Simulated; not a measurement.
## G0W0 on several functionals: Sr2TaGaO6 (I4/m)

Aim: G0W0 for Sr2TaGaO6 (I4/m) on several starting functionals, at one mesh, band count and screening cutoff.

Method: G0W0 on several functionals, plane waves, PAW.

Most raw output is cut from this account.

In doubt: masses and optical values from hybrid runs of this build are listed as unsure (steps 3, 4), which bears on the screening that GW takes from such a start.

### Step 1. The starting structure

The structure is tetragonal, space group I4/m (No. 87). The conventional cell has a = 5.575 Å, b = 5.575 Å, c = 7.895 Å, α = 90.00°, β = 90.00°, γ = 90.00°. Nearest to Sr lie 12 O at 2.70 to 2.89 Å. Nearest to Ta lie 6 O at 1.97 to 1.98 Å. Nearest to Ga lie 6 O at 1.97 to 1.98 Å. Nearest to O lie 1 Ga at 1.97 Å and 1 Ta at 1.97 Å and 4 Sr at 2.79 Å. Nearest to O lie 1 Ga at 1.98 Å and 1 Ta at 1.98 Å and 4 Sr at 2.70 to 2.89 Å. Farther neighbours and most contacts between anions are not listed.

Coordinates:

```cif
data_structure
_symmetry_space_group_name_H-M 'I4/m'
_symmetry_Int_Tables_number 87
_cell_length_a 5.5754
_cell_length_b 5.5754
_cell_length_c 7.8949
_cell_angle_alpha 90.000
_cell_angle_beta 90.000
_cell_angle_gamma 90.000
_cell_volume 245.41
loop_
_atom_site_label
_atom_site_type_symbol
_atom_site_symmetry_multiplicity
_atom_site_Wyckoff_symbol
_atom_site_fract_x
_atom_site_fract_y
_atom_site_fract_z
_atom_site_occupancy
Sr1 Sr 4 d 0.00000 0.50000 0.25000 1
Ta1 Ta 2 b 0.50000 0.50000 0.00000 1
Ga1 Ga 2 a 0.00000 0.00000 0.00000 1
O1 O 4 e 0.00000 0.00000 0.24990 1
O2 O 8 h 0.26710 0.23270 0.00000 1
```

The cell and positions come from the Crystallography Open Database and are kept as given unless a step says otherwise. Spin-orbit coupling is left out unless a step names it.

### Step 2. G0W0 on r2SCAN

Now the one-shot GW correction: screening in the RPA, then the self-energy of the levels asked for. This step takes PAW set soft_1 files.

This step: G0W0 on r2SCAN, plane waves, PAW; PAW set soft_1.

The input, input.yaml:

```yaml
crystal:
  lattice:
    - [-2.787695, 2.787695, 3.94745]
    - [2.787695, -2.787695, 3.94745]
    - [2.787695, 2.787695, -3.94745]
  atoms:
    - { symbol: Sr, position: [0.75, 0.25, 0.5] }
    - { symbol: Sr, position: [0.25, 0.75, 0.5] }
    - { symbol: Ta, position: [0.5, 0.5, 0.0] }
    - { symbol: Ga, position: [0.0, 0.0, 0.0] }
    - { symbol: O, position: [0.2499, 0.2499, 0.0] }
    - { symbol: O, position: [0.7501, 0.7501, 0.0] }
    - { symbol: O, position: [0.2327, 0.2671, 0.4998] }
    - { symbol: O, position: [0.2671, 0.7673, 0.0344] }
    - { symbol: O, position: [0.7673, 0.7329, 0.5002] }
    - { symbol: O, position: [0.7329, 0.2327, 0.9656] }
kpoints:
  mp_grid: { grid: [4, 4, 4] }
hamiltonian:
  xc: r2scan
  pseudopotentials: { kind: paw, paw: { folder: soft_1 } }
scf:
  occupations: { method: fixed }
gw:
  n_empty_bands: 262
  ecut_chi: 96
  qp_bands: [v3, c3]
  qp_kpoints: band_edges
  screening: { model: contour_deformation }
```

Run with:

```sh
$ dft run input.yaml --threads 2 --pin off --max-ram 92160MiB --backend cuda --events-out ev --progress --plain --runs-dir out --devices 1 --max-vram 13GiB
```

Run time: 27 s. Hardware: 1 × NVIDIA H100 80GB HBM3 (shared by 6 runs) with 2 threads of AMD EPYC 7R13 (Zen 3), shared host; peak memory 1.7 GiB; 41 s of CPU time.

This step gave:

```
bands summed                                 : 303
RPA ε∞ on this mesh (eigenvalues)            : 3.909, 3.909, 3.923
plane waves in the screening matrix          : 259
q-points in the mesh                         : 64
G0W0 gap on the mesh                         : 5.944 eV
k of the valence top                         : 0, 0, 0
k of the conduction bottom                   : 0, 0, 0
starting gap on the mesh                     : 4.569 eV
Z at the valence top                         : 0.7738
Z at the conduction bottom                   : 0.8182
least direct G0W0 gap on the computed points : 5.944 eV
```

The gap on the mesh goes from 4.57 eV to 5.94 eV, a correction of +1.38 eV. Between the two edge states, bare exchange in place of the xc potential would open the gap by 10.24 eV, and correlation takes back 8.86 eV.

### Step 3. G0W0 on HSE06

One-shot GW remembers its start. Another functional's orbitals and levels show by how much.

This step: G0W0 on HSE06, plane waves, PAW; PAW set soft_1.

Edit input.yaml of step 2 so:

```diff
@@ -19,3 +19,3 @@
 hamiltonian:
-  xc: r2scan
+  xc: hse06
   pseudopotentials: { kind: paw, paw: { folder: soft_1 } }
```

Wall time 93 s (1 × NVIDIA H100 80GB HBM3 (shared by 6 runs) with 2 threads); peak memory 2 GiB; 2 min of CPU time.

This step gave:

```
bands summed                                 : 303
RPA ε∞ on this mesh (eigenvalues)            : 3.523, 3.523, 3.535
plane waves in the screening matrix          : 259
q-points in the mesh                         : 64
G0W0 gap on the mesh                         : 6.300 eV
k of the valence top                         : 0, 0, 0
k of the conduction bottom                   : 0, 0, 0
starting gap on the mesh                     : 5.645 eV
Z at the valence top                         : 0.7942
Z at the conduction bottom                   : 0.8374
least direct G0W0 gap on the computed points : 6.300 eV
```

Against the run with 4×4×4 mesh, 262 empty bands, screening to 96 eV, PAW set soft_1 files on r2SCAN, the gap moves by +0.36 eV, while the start moved by +1.08 eV.

### Step 4. G0W0 on PBE0

This step: G0W0 on PBE0, plane waves, PAW; PAW set soft_1.

Edit input.yaml of step 3 so:

```diff
@@ -19,3 +19,3 @@
 hamiltonian:
-  xc: hse06
+  xc: pbe0
   pseudopotentials: { kind: paw, paw: { folder: soft_1 } }
```

It took 72 s on 1 × NVIDIA H100 80GB HBM3 (shared by 6 runs) with 2 threads; peak memory 2 GiB.

Numbers from this step:

```
bands summed                                 : 303
RPA ε∞ on this mesh (eigenvalues)            : 3.360, 3.360, 3.370
plane waves in the screening matrix          : 259
G0W0 gap on the mesh                         : 6.514 eV
k of the valence top                         : 0, 0, 0
k of the conduction bottom                   : 0, 0, 0
starting gap on the mesh                     : 6.413 eV
least direct G0W0 gap on the computed points : 6.514 eV
```

Against the run with 4×4×4 mesh, 262 empty bands, screening to 96 eV, PAW set soft_1 files on HSE06, the gap moves by +0.21 eV, while the start moved by +0.77 eV.

### Step 5. Side by side

All on the 4×4×4 mesh with 262 empty bands and screening to 96 eV. Times are wall times on 1 × NVIDIA H100 80GB HBM3 (shared by 6 runs) with 2 threads of AMD EPYC 7R13 (Zen 3), shared host, good to a factor of about two.

```csv
start,starting gap (eV),shift (eV),G0W0 gap (eV),RPA ε∞ (harmonic mean),"Z (valence, conduction)",time
r2SCAN,4.57,+1.38,5.94,3.91,"0.77, 0.82",27 s
HSE06,5.65,+0.66,6.30,3.53,"0.79, 0.84",93 s
PBE0,6.41,+0.10,6.51,3.36,"0.80, 0.85",72 s
```

How the two edges are built up, in eV (the quasiparticle level is the starting level plus Σx plus Σc less Vxc):

```csv
run,edge,start,Σx,Σc,Vxc,Z,QP
r2SCAN,valence top,9.65,-26.21,4.58,-21.38,0.77,9.41
r2SCAN,conduction bottom,14.22,-13.23,-4.28,-18.64,0.82,15.36
HSE06,valence top,8.91,-26.19,4.32,-22.07,0.79,9.10
HSE06,conduction bottom,14.55,-12.63,-4.11,-17.59,0.84,15.40
PBE0,valence top,8.51,-26.20,4.19,-22.47,0.80,8.98
PBE0,conduction bottom,14.93,-12.60,-4.01,-17.17,0.85,15.49
```

For a hybrid start, Vxc holds its share of exact exchange.

### Step 6. Results

```json
{
  "G0W0@r2SCAN": "5.94 eV (start 4.57 eV)",
  "G0W0@HSE06": "6.30 eV (start 5.65 eV)",
  "G0W0@PBE0": "6.51 eV (start 6.41 eV)",
  "known limits": "not at the basis limit; no spin-orbit coupling"
}
```

In words: The starting gaps span 1.84 eV and the G0W0 gaps 0.57 eV. Between r2SCAN and PBE0, 0.57 eV of the 1.84 eV survives, 31 %. PBE0 screens less than r2SCAN (ε∞ 3.36 against 3.91). Of the 0.57 eV by which its G0W0 gap is higher, the correlation part gives +0.66 eV, and exchange with the one-particle terms, which follow the orbitals, −0.09 eV. The smallest correction, +0.10 eV, is on PBE0, the start nearest to reproducing itself. Bands and cutoff are finite, so the gap is not at the basis limit. The miss can reach some tenths of an eV and take either sign; the mesh is an error of its own. The many-body steps are scalar-relativistic: spin-orbit coupling is not in them.

[Paths, hosts, dates, memory and timing lines, banners, echoed tables and standing remarks are left out of the program output.]

[Logs are printed without paths, hosts, clocks, repeated set-up lines and the standing remarks that a program may print on its own settings, such as how far it seeks lower states.]

[Runs of the session that timed out or met a known fault of the program may be left out.]

[Cells called generated may have been cut or substituted from an entry of the Crystallography Open Database or the Materials Project.]

[Hosts, paths, dates, database ids (printed as entryN), source tags and the programs' standing remarks are cut or masked in the printed files.]
